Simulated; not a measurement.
TeWS sheet (P3m1):

```
W Te S
1.0
     3.36650    0.00000    0.00000
    -1.68325    2.91547    0.00000
     0.00000    0.00000   30.51700
W Te S
1 1 1
Direct
  0.00000 0.00000 0.30927
  0.33333 0.66667 0.37190
  0.33333 0.66667 0.26080
```

**Question.** How large are the leading components of χ(2) far below the gap, by density functional theory with PBE, without spin-orbit coupling?

**Answer.** By program:

```
component  unnamed, PBE, with local fields (nm·pm/V)
      xxy                                       4.0
      xxz                                       4.7
      yyy                                       4.0
      yyz                                       4.7
      zzz                                       0.2
```

Sizes are given without sign. The space group P3m1 has no centre of inversion. A semilocal gap that is too small makes χ(2) too large.

Cells made by substitution are models, which may or may not match a known phase.

What the underlying runs cost (PBE, TeWS, 3 atoms, k-mesh 9×9×1, cutoff 420 eV), all on 4 threads of AMD EPYC 7R43 (Zen 3), shared host:

| run | wall time |
| --- | --- |
| cell relaxation | 20 s |
| SCF and bands | 11 s |
| dielectric response | 14 min |

[Logs are printed without paths, hosts, clocks, repeated set-up lines and the standing remarks that a program may print on its own settings, such as how far it seeks lower states.]
